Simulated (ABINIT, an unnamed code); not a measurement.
# Quasiparticle gap of KRb2InF6 (Fm-3m) in ABINIT, part 2 of 3

How does a plane-wave GW calculation on KRb2InF6 (Fm-3m) run from the first input to the gap?

ABINIT 10.8.3; LDA and many-body steps on it, plane waves. Known limits of the many-body steps: not at the basis limit; no spin-orbit coupling; coarse k mesh.

So far. Step 2 (Ground state): The gap is indirect, with the least direct gap 0.09 eV higher.

## Step 3: Bands along the symmetry lines

Level of this step: DFT, LDA, plane waves, norm-conserving pseudopotentials (ABINIT).

The cheap functional maps the bands first; the places of the edges decide which points the dearer methods must see.

Input file run.abi:

```
acell 3*1.0 Angstrom
rprim 
  -0.000000000000 4.545515000000 4.545515000000
  4.545515000000 -0.000000000000 4.545515000000
  4.545515000000 4.545515000000 -0.000000000000
ntypat 4
znucl 19 37 49 9
natom 10
typat 1 2 2 3 4 4 4 4 4 4
xred 
  0.500000000000 0.500000000000 0.500000000000
  0.250000000000 0.250000000000 0.250000000000
  0.750000000000 0.750000000000 0.750000000000
  0.000000000000 -0.000000000000 -0.000000000000
  0.228000000000 0.228000000000 0.772000000000
  0.772000000000 0.772000000000 0.228000000000
  0.772000000000 0.228000000000 0.228000000000
  0.228000000000 0.772000000000 0.772000000000
  0.228000000000 0.772000000000 0.228000000000
  0.772000000000 0.228000000000 0.772000000000
pp_dirpath "pseudos"
pseudos "K.upf, Rb.upf, In.upf, F.upf"
ecut 36
iscf -2
irdden 1
kptopt 0
nkpt 26
kpt 
  0.00000000 0.00000000 0.00000000
  0.12500000 0.00000000 0.12500000
  0.25000000 0.00000000 0.25000000
  0.37500000 0.00000000 0.37500000
  0.50000000 0.00000000 0.50000000
  0.53125000 0.06250000 0.53125000
  0.56250000 0.12500000 0.56250000
  0.59375000 0.18750000 0.59375000
  0.62500000 0.25000000 0.62500000
  0.37500000 0.37500000 0.75000000
  0.28125000 0.28125000 0.56250000
  0.18750000 0.18750000 0.37500000
  0.09375000 0.09375000 0.18750000
  0.00000000 0.00000000 0.00000000
  0.12500000 0.12500000 0.12500000
  0.25000000 0.25000000 0.25000000
  0.37500000 0.37500000 0.37500000
  0.50000000 0.50000000 0.50000000
  0.50000000 0.43750000 0.56250000
  0.50000000 0.37500000 0.62500000
  0.50000000 0.31250000 0.68750000
  0.50000000 0.25000000 0.75000000
  0.50000000 0.18750000 0.68750000
  0.50000000 0.12500000 0.62500000
  0.50000000 0.06250000 0.56250000
  0.50000000 0.00000000 0.50000000
istwfk *1
nband 52
nbdbuf 2
tolwfr 1e-08
nstep 40
prtwf 0
prtvol 0
indata_prefix "in"
outdata_prefix "out"
tmpdata_prefix "tmp"
```

Started as:

```sh
$ OMP_NUM_THREADS=1 mpirun -n 8 abinit run.abi > log
```

Numbers of over 12 decimals in the logs are rounded to 6 here.

The program printed:

```text
.Version 10.8.3 of ABINIT. v10.8.2 released Aug 2026.

 Symmetries : space group Fm -3 m (#225); Bravais cF (face-center cubic)
[... echo of the input left out ...]
== DATASET  1 ==================================================================
-   mpi_nproc: 8, omp_nthreads: 1 (-1 if OMP is not activated)

--- !DatasetInfo
iteration_state: {dtset: 1, }
dimensions: {natom: 10, nkpt: 26, mband: 52, nsppol: 1, nspinor: 1, nspden: 1, mpw: 13135, }
cutoff_energies: {ecut:  36.0, pawecutdg:  -1.0, }
electrons: {nelect:   9.00000000E+01, charge:   0.00000000E+00, occopt:   1.00000000E+00, tsmear:   1.00000000E-02, }

 Real(R)+Recip(G) space primitive vectors, cartesian coordinates (Bohr,Bohr^-1):
 R(1)=  0.0000000  8.5897785  8.5897785  G(1)= -0.0582087  0.0582087  0.0582087
 R(2)=  8.5897785  0.0000000  8.5897785  G(2)=  0.0582087 -0.0582087  0.0582087
 R(3)=  8.5897785  8.5897785  0.0000000  G(3)=  0.0582087  0.0582087 -0.0582087
 Unit cell volume ucvol=  1.2675815E+03 bohr^3
 Angles (23,13,12)=  6.00000000E+01  6.00000000E+01  6.00000000E+01 degrees

 getcut: wavevector=  0.0000  0.0000  0.0000  ngfft=  72  72  72
         ecut(hartree)=     36.000   => boxcut(ratio)=   2.19442

--- Pseudopotential description ------------------------------------------------
- K Generated using ONCVPSP code by D. R. Hamann
- 19.00000   9.00000  180309                  znucl, zion, pspdat
12 -1012 2 -1 2170                            pspcod,pspxc,lmax,lloc,mmax
     nproj     2     2     2
  pspatm : epsatm=    8.21740868
         --- l  ekb(1:nproj) -->
             0   10.940065    0.829722
             1    4.437415    0.568178
             2   -3.386874   -1.066382
 pspatm: atomic psp has been read  and splines computed

- Rb Generated using ONCVPSP code by D. R. Hamann
- 37.00000   9.00000  180309                  znucl, zion, pspdat
12 -1012 2 -1 2226                            pspcod,pspxc,lmax,lloc,mmax
     nproj     2     2     2
  pspatm : epsatm=   34.43095479
         --- l  ekb(1:nproj) -->
[...]
pspatm: atomic psp has been read  and splines computed

- In Generated using ONCVPSP code by D. R. Hamann
- 49.00000  21.00000  180309                  znucl, zion, pspdat
12 -1012 2 -1 1894                            pspcod,pspxc,lmax,lloc,mmax
     nproj     2     2     2
  pspatm : epsatm=   33.93291270
         --- l  ekb(1:nproj) -->
[...]
pspatm: atomic psp has been read  and splines computed

- F Generated using ONCVPSP code by D. R. Hamann
-  9.00000   7.00000  201202                  znucl, zion, pspdat
12 -1012 2 -1 824                             pspcod,pspxc,lmax,lloc,mmax
     nproj     2     2     1
  pspatm : epsatm=    4.94580260
         --- l  ekb(1:nproj) -->
[...]
2   -2.364936
 pspatm: atomic psp has been read  and splines computed

[...]
Non-SCF case, kpt   26 (  0.50000  0.00000  0.50000), residuals and eigenvalues=
[...]
-7.3521E-02 -7.3521E-02 -7.1316E-02 -7.1316E-02 -6.9848E-02 -6.6817E-02
 -6.6817E-02 -6.4092E-02 -5.6633E-02  1.9548E-01  2.4077E-01  2.8509E-01
[...]
--- !ResultsGS
iteration_state: {dtset: 1, }
comment   : Summary of ground state results
lattice_vectors:
- [ -0.0000000,   8.5897785,   8.5897785, ]
- [  8.5897785,  -0.0000000,   8.5897785, ]
- [  8.5897785,   8.5897785,  -0.0000000, ]
lattice_lengths: [  12.14778,   12.14778,   12.14778, ]
lattice_angles: [ 60.000,  60.000,  60.000, ] # degrees, (23, 13, 12)
lattice_volume:   1.2675815E+03
convergence: {deltae:  0.000E+00, res2:  0.000E+00, residm:  9.989E-09, diffor:  0.000E+00, }
etotal    :  -4.31437291E+02
entropy   :   0.00000000E+00
fermie    :  -5.28883604E-02
cartesian_stress_tensor: null
pressure_GPa: null
xred      :
- [  5.0000E-01,   5.0000E-01,   5.0000E-01,  K]
- [  2.5000E-01,   2.5000E-01,   2.5000E-01, Rb]
- [  7.5000E-01,   7.5000E-01,   7.5000E-01, Rb]
- [  0.0000E+00,   0.0000E+00,   0.0000E+00, In]
- [  2.2800E-01,   2.2800E-01,   7.7200E-01,  F]
- [  7.7200E-01,   7.7200E-01,   2.2800E-01,  F]
- [  7.7200E-01,   2.2800E-01,   2.2800E-01,  F]
- [  2.2800E-01,   7.7200E-01,   7.7200E-01,  F]
- [  2.2800E-01,   7.7200E-01,   2.2800E-01,  F]
- [  7.7200E-01,   2.2800E-01,   7.7200E-01,  F]
cartesian_forces: null
force_length_stats: {min: null, max: null, mean: null, }

 Integrated electronic density in atomic spheres:
 ------------------------------------------------
 Atom  Sphere_radius  Integrated_density
[...]
================================================================================

 ----iterations are completed or convergence reached----

 Mean square residual over all n,k,spin=   61.932E-10; max=  99.891E-10
 reduced coordinates (array xred) for   10 atoms
[...]
0.228000000000      0.772000000000      0.228000000000
       0.772000000000      0.228000000000      0.772000000000

 cartesian coordinates (angstrom) at end:
[...]
length scales=  1.889726125908  1.889726125908  1.889726125908 bohr
              =  1.000000000000  1.000000000000  1.000000000000 angstroms
 prteigrs : about to open file out_EIG
 Eigenvalues (hartree) for nkpt=  26  k points:
 kpt#   1, nband= 52, wtk=  1.00000, kpt=  0.0000  0.0000  0.0000 (reduced coord)
[...]
kpt#   2, nband= 52, wtk=  1.00000, kpt=  0.1250  0.0000  0.1250 (reduced coord)
[...]
kpt#   3, nband= 52, wtk=  1.00000, kpt=  0.2500  0.0000  0.2500 (reduced coord)
[...]
kpt#  25, nband= 52, wtk=  1.00000, kpt=  0.5000  0.0625  0.5625 (reduced coord)
[...]
0.29254    0.30141    0.32705    0.32859
 kpt#  26, nband= 52, wtk=  1.00000, kpt=  0.5000  0.0000  0.5000 (reduced coord)
[...]
-0.08201   -0.08201   -0.07914   -0.07619   -0.07352   -0.07352   -0.07132   -0.07132
  -0.06985   -0.06682   -0.06682   -0.06409   -0.05663    0.19548    0.24077    0.28509
   0.29288    0.30051    0.32767    0.32895

== END DATASET(S) ==============================================================
================================================================================

 -outvars: echo values of variables after computation  --------
            nband          52
             nkpt          26
          spgroup         225
 [... the other variables as echoed above ...]

 Calculation completed.
```

Numbers from this step:

| Item | Value |
| --- | --- |
| gap | 5.266 eV |
| k of the valence top | 0.5, 0.5, 0.5 |
| k of the conduction bottom | 0, 0, 0 |
| least direct gap | 5.358 eV |

The gap is 5.266 eV, as in the run before at this level.

Electronic bands along the path, in eV, zero at the top of the highest filled band:

```
    point  band 42  band 43  band 44  band 45  band 46  band 47  band 48  band 49
        Γ    -0.30    -0.09    -0.09    -0.09     5.27     8.85     8.85     9.09
  halfway    -0.21    -0.21    -0.14    -0.10     5.98     8.36     9.21     9.33
        X    -0.38    -0.38    -0.30    -0.10     6.76     7.99     9.20     9.41
  halfway    -0.36    -0.36    -0.24    -0.11     6.78     8.07     9.07     9.41
        U    -0.33    -0.31    -0.16    -0.13     6.82     8.28     8.73     9.47
jump to K    -0.33    -0.31    -0.16    -0.13     6.82     8.28     8.73     9.47
  halfway    -0.20    -0.17    -0.15    -0.03     6.06     8.45     9.27     9.27
        Γ    -0.30    -0.09    -0.09    -0.09     5.27     8.85     8.85     9.09
  halfway    -0.17    -0.13    -0.11    -0.11     5.83     8.53     9.14     9.14
        L    -0.24    -0.19     0.00     0.00     6.66     7.93     9.62     9.63
  halfway    -0.22    -0.21    -0.17    -0.05     6.75     8.19     8.86     9.58
        W    -0.39    -0.20    -0.20    -0.10     6.85     8.54     8.54     9.33
  halfway    -0.38    -0.31    -0.19    -0.13     6.80     8.14     8.99     9.38
        X    -0.38    -0.38    -0.30    -0.10     6.76     7.99     9.20     9.41
```

## Step 4: Empty states on the mesh, 2×2×2 mesh, 472 bands

The sums over transitions need many empty states on a uniform mesh; this step solves for them.

Input file run.abi:

```
acell 3*1.0 Angstrom
rprim 
  -0.000000000000 4.545515000000 4.545515000000
  4.545515000000 -0.000000000000 4.545515000000
  4.545515000000 4.545515000000 -0.000000000000
ntypat 4
znucl 19 37 49 9
natom 10
typat 1 2 2 3 4 4 4 4 4 4
xred 
  0.500000000000 0.500000000000 0.500000000000
  0.250000000000 0.250000000000 0.250000000000
  0.750000000000 0.750000000000 0.750000000000
  0.000000000000 -0.000000000000 -0.000000000000
  0.228000000000 0.228000000000 0.772000000000
  0.772000000000 0.772000000000 0.228000000000
  0.772000000000 0.228000000000 0.228000000000
  0.228000000000 0.772000000000 0.772000000000
  0.228000000000 0.772000000000 0.228000000000
  0.772000000000 0.228000000000 0.772000000000
pp_dirpath "pseudos"
pseudos "K.upf, Rb.upf, In.upf, F.upf"
ecut 36
ngkpt 2 2 2
nshiftk 1
shiftk 0 0 0
kptopt 1
chksymbreak 0
iscf -2
irdden 1
istwfk *1
nband 472
nbdbuf 42
tolwfr 1e-09
nstep 60
prtvol 0
indata_prefix "in"
outdata_prefix "out"
tmpdata_prefix "tmp"
```

Started as:

```sh
$ OMP_NUM_THREADS=2 mpirun -n 3 abinit run.abi > log
```

The program printed:

```text
.Version 10.8.3 of ABINIT. v10.8.2 released Aug 2026.

 Symmetries : space group Fm -3 m (#225); Bravais cF (face-center cubic)
[... echo of the input left out ...]
== DATASET  1 ==================================================================
-   mpi_nproc: 3, omp_nthreads: 2 (-1 if OMP is not activated)

--- !DatasetInfo
iteration_state: {dtset: 1, }
dimensions: {natom: 10, nkpt: 3, mband: 472, nsppol: 1, nspinor: 1, nspden: 1, mpw: 13107, }
cutoff_energies: {ecut:  36.0, pawecutdg:  -1.0, }
electrons: {nelect:   9.00000000E+01, charge:   0.00000000E+00, occopt:   1.00000000E+00, tsmear:   1.00000000E-02, }

 Real(R)+Recip(G) space primitive vectors, cartesian coordinates (Bohr,Bohr^-1):
 R(1)=  0.0000000  8.5897785  8.5897785  G(1)= -0.0582087  0.0582087  0.0582087
 R(2)=  8.5897785  0.0000000  8.5897785  G(2)=  0.0582087 -0.0582087  0.0582087
 R(3)=  8.5897785  8.5897785  0.0000000  G(3)=  0.0582087  0.0582087 -0.0582087
 Unit cell volume ucvol=  1.2675815E+03 bohr^3
 Angles (23,13,12)=  6.00000000E+01  6.00000000E+01  6.00000000E+01 degrees

 getcut: wavevector=  0.0000  0.0000  0.0000  ngfft=  72  72  72
         ecut(hartree)=     36.000   => boxcut(ratio)=   2.19442

--- Pseudopotential description ------------------------------------------------
- K Generated using ONCVPSP code by D. R. Hamann
- 19.00000   9.00000  180309                  znucl, zion, pspdat
12 -1012 2 -1 2170                            pspcod,pspxc,lmax,lloc,mmax
     nproj     2     2     2
  pspatm : epsatm=    8.21740868
         --- l  ekb(1:nproj) -->
             0   10.940065    0.829722
             1    4.437415    0.568178
             2   -3.386874   -1.066382
 pspatm: atomic psp has been read  and splines computed

- Rb Generated using ONCVPSP code by D. R. Hamann
- 37.00000   9.00000  180309                  znucl, zion, pspdat
12 -1012 2 -1 2226                            pspcod,pspxc,lmax,lloc,mmax
     nproj     2     2     2
  pspatm : epsatm=   34.43095479
         --- l  ekb(1:nproj) -->
[...]
pspatm: atomic psp has been read  and splines computed

- In Generated using ONCVPSP code by D. R. Hamann
- 49.00000  21.00000  180309                  znucl, zion, pspdat
12 -1012 2 -1 1894                            pspcod,pspxc,lmax,lloc,mmax
     nproj     2     2     2
  pspatm : epsatm=   33.93291270
         --- l  ekb(1:nproj) -->
[...]
pspatm: atomic psp has been read  and splines computed

- F Generated using ONCVPSP code by D. R. Hamann
-  9.00000   7.00000  201202                  znucl, zion, pspdat
12 -1012 2 -1 824                             pspcod,pspxc,lmax,lloc,mmax
     nproj     2     2     1
  pspatm : epsatm=    4.94580260
         --- l  ekb(1:nproj) -->
[...]
2   -2.364936
 pspatm: atomic psp has been read  and splines computed

[...]
-4.1211E+00 -2.6005E+00 -2.6005E+00 -2.6005E+00 -9.5618E-01 -8.9208E-01
 -8.9114E-01 -7.5910E-01 -7.5078E-01 -7.5078E-01 -7.4916E-01 -7.4916E-01
 -7.4916E-01 -4.2823E-01 -4.2823E-01 -4.2823E-01 -4.2472E-01 -4.2472E-01
[...]
3.4656E+00  3.4656E+00  3.4657E+00  3.4760E+00  3.4762E+00  3.4970E+00
  3.4972E+00  3.4975E+00  3.5073E+00  3.5094E+00  3.5147E+00  3.5193E+00
  3.5226E+00  3.5314E+00  3.5361E+00  3.5399E+00
 prteigrs : prtvol=0 or 1, do not print more k-points.

--- !ResultsGS
iteration_state: {dtset: 1, }
comment   : Summary of ground state results
lattice_vectors:
- [ -0.0000000,   8.5897785,   8.5897785, ]
- [  8.5897785,  -0.0000000,   8.5897785, ]
- [  8.5897785,   8.5897785,  -0.0000000, ]
lattice_lengths: [  12.14778,   12.14778,   12.14778, ]
lattice_angles: [ 60.000,  60.000,  60.000, ] # degrees, (23, 13, 12)
lattice_volume:   1.2675815E+03
convergence: {deltae:  0.000E+00, res2:  0.000E+00, residm:  9.996E-10, diffor:  0.000E+00, }
etotal    :  -4.31437291E+02
entropy   :   0.00000000E+00
fermie    :  -5.28883604E-02
cartesian_stress_tensor: null
pressure_GPa: null
xred      :
- [  5.0000E-01,   5.0000E-01,   5.0000E-01,  K]
- [  2.5000E-01,   2.5000E-01,   2.5000E-01, Rb]
- [  7.5000E-01,   7.5000E-01,   7.5000E-01, Rb]
- [  0.0000E+00,   0.0000E+00,   0.0000E+00, In]
- [  2.2800E-01,   2.2800E-01,   7.7200E-01,  F]
- [  7.7200E-01,   7.7200E-01,   2.2800E-01,  F]
- [  7.7200E-01,   2.2800E-01,   2.2800E-01,  F]
- [  2.2800E-01,   7.7200E-01,   7.7200E-01,  F]
- [  2.2800E-01,   7.7200E-01,   2.2800E-01,  F]
- [  7.7200E-01,   2.2800E-01,   7.7200E-01,  F]
cartesian_forces: null
force_length_stats: {min: null, max: null, mean: null, }

 Integrated electronic density in atomic spheres:
 ------------------------------------------------
 Atom  Sphere_radius  Integrated_density
[...]
================================================================================

 ----iterations are completed or convergence reached----

 Mean square residual over all n,k,spin=   49.305E-11; max=  99.959E-11
 reduced coordinates (array xred) for   10 atoms
[...]
0.228000000000      0.772000000000      0.228000000000
       0.772000000000      0.228000000000      0.772000000000

 cartesian coordinates (angstrom) at end:
    1      4.545515     4.545515     4.545515
    2      2.272757     2.272757     2.272757
[...]
9      4.545515     2.072755     4.545515
   10      4.545515     7.018275     4.545515
 length scales=  1.889726125908  1.889726125908  1.889726125908 bohr
              =  1.000000000000  1.000000000000  1.000000000000 angstroms
 prteigrs : about to open file out_EIG
 Eigenvalues (hartree) for nkpt=   3  k points:
 kpt#   1, nband=472, wtk=  0.12500, kpt=  0.0000  0.0000  0.0000 (reduced coord)
[...]
3.46560    3.46562    3.46568    3.47604    3.47622    3.49701    3.49716    3.49746
   3.50732    3.50945    3.51467    3.51925    3.52262    3.53140    3.53614    3.53994
 prteigrs : prtvol=0 or 1, do not print more k-points.

== END DATASET(S) ==============================================================
================================================================================

 -outvars: echo values of variables after computation  --------
            nband         472
             nkpt           3
          spgroup         225
 [... the other variables as echoed above ...]

 Calculation completed.
```

Numbers from this step:

| Property | Result |
| --- | --- |
| gap | 5.266 eV |
| k of the valence top | 0.5, 0, 0 |
| k of the conduction bottom | 0, 0, 0 |
| least direct gap | 5.358 eV |
| k points computed | 3 |
| lowest point of the top converged band, above the valence top | 90.6147 eV |

On this mesh the gap is 5.266 eV.

## Step 5: Screening, 2×2×2 mesh, 430 bands, screening to 217.7 eV

The RPA dielectric matrix is built and inverted for each q.

This step: RPA screening on LDA, plane waves, norm-conserving pseudopotentials.

run.abi: that of step 4 with these lines changed.

```diff
@@ -28,10 +28,11 @@
 chksymbreak 0
-iscf -2
-irdden 1
 istwfk *1
-nband 472
-nbdbuf 42
-tolwfr 1e-09
-nstep 60
-prtvol 0
+occopt 1
+irdwfk 1
+optdriver 3
+nband 430
+ecuteps 8
+inclvkb 2
+awtr 1
+symchi 1
 indata_prefix "in"
```

Started as:

```sh
$ OMP_NUM_THREADS=1 mpirun -n 8 abinit run.abi > log
```

The program printed:

```text
.Version 10.8.3 of ABINIT. v10.8.2 released Aug 2026.

 Symmetries : space group Fm -3 m (#225); Bravais cF (face-center cubic)
[... echo of the input left out ...]
== DATASET  1 ==================================================================
-   mpi_nproc: 8, omp_nthreads: 1 (-1 if OMP is not activated)

--- !DatasetInfo
iteration_state: {dtset: 1, }
dimensions: {natom: 10, nkpt: 3, mband: 430, nsppol: 1, nspinor: 1, nspden: 1, mpw: 13107, }
cutoff_energies: {ecut:  36.0, pawecutdg:  -1.0, }
electrons: {nelect:   9.00000000E+01, charge:   0.00000000E+00, occopt:   1.00000000E+00, tsmear:   1.00000000E-02, }

 SCREENING: Calculation of the susceptibility and dielectric matrices

 Based on a program developped by R.W. Godby, V. Olevano, G. Onida, and L. Reining.
 Incorporated in ABINIT by V. Olevano, G.-M. Rignanese, and M. Torrent.
.Using double precision arithmetic ; gwpc =  8

[... cell and pseudopotentials left out ...]
--------------------------------------------------------------------------------

 ==== K-mesh for the wavefunctions ====
 Number of points in the irreducible wedge :     3
[... list of points left out ...]
 Together with 48 symmetry operations and time-reversal symmetry
 yields     8 points in the full Brillouin Zone.

 ==== Q-mesh for the screening function ====
 Number of points in the irreducible wedge :     3
[... list of points left out ...]
 Together with 48 symmetry operations and time-reversal symmetry
 yields     8 points in the full Brillouin Zone.

 setmesh: FFT mesh size selected  =    48x   48x   48
          total number of points  =       110592

 vcoul_init : cutoff-mode = AUXILIARY_FUNCTION
 q-points for optical limit:   1
     1)      0.000010    0.000020    0.000030

- screening: taking advantage of time-reversal symmetry
- Maximum band index for partially occupied states nbvw = 45
- Remaining bands to be divided among processors   nbcw = 385
- Number of bands treated by each node ~48

 Number of electrons calculated from density =   90.0000; Expected =   90.0000
 average of density, n =  0.071001
 r_s =    1.4981
 omega_plasma =   25.7033 [eV]

 calculating chi0 at frequencies [eV] :
  1    0.000000E+00    0.000000E+00
  2    0.000000E+00    2.570330E+01

--------------------------------------------------------------------------------
  q-point number  1        q = ( 0.000000, 0.000000, 0.000000) [r.l.u.]
--------------------------------------------------------------------------------
[... chi0 elements left out ...]
 For q-point:  0.000010 0.000020 0.000030
  dielectric constant =   2.0771
  dielectric constant without local fields =   2.3065

  Average fulfillment of the sum rule on Im[epsilon] for q-point    1 :     68.19  [%]
[... wings left out ...]
  q-point number  2        q = ( 0.500000, 0.000000, 0.000000) [r.l.u.]
--------------------------------------------------------------------------------
[... chi0 elements left out ...]
  Average fulfillment of the sum rule on Im[epsilon] for q-point    2 :     71.57  [%]

 [... 1 further q-points ...]
```

Numbers from this step:

```
ε∞ with local fields, on this mesh, along the program's q direction : 2.077
the same without local fields                                       : 2.307
plasma frequency                                                    : 25.70 eV
plane waves in the screening matrix                                 : 1363
```

Local fields lower ε∞ by 10 %. On a Γ-centred mesh this coarse the value itself is usually too large, while a short band sum pulls it down.

(Part 2 of 3 ends here.)

[Paths, hosts, dates, memory and timing lines, banners, echoed tables and standing remarks are left out of the program output.]

[Logs are printed without paths, hosts, clocks, repeated set-up lines and the standing remarks that a program may print on its own settings, such as how far it seeks lower states.]

[Runs of the session that timed out or met a known fault of the program may be left out.]

[Hosts, paths, dates, database ids (printed as entryN), source tags and the programs' standing remarks are cut or masked in the printed files.]

[G0W0 gaps are taken among the corrected bands and points alone; a level outside them can change the order at an edge.]

[Where the unnamed code stands beside ABINIT at settings called matched, ABINIT's density can come from a denser mesh and the files from another edition; pairs whose starting gaps differed by over 0.03 eV were left out, so agreement reads better than it is.]
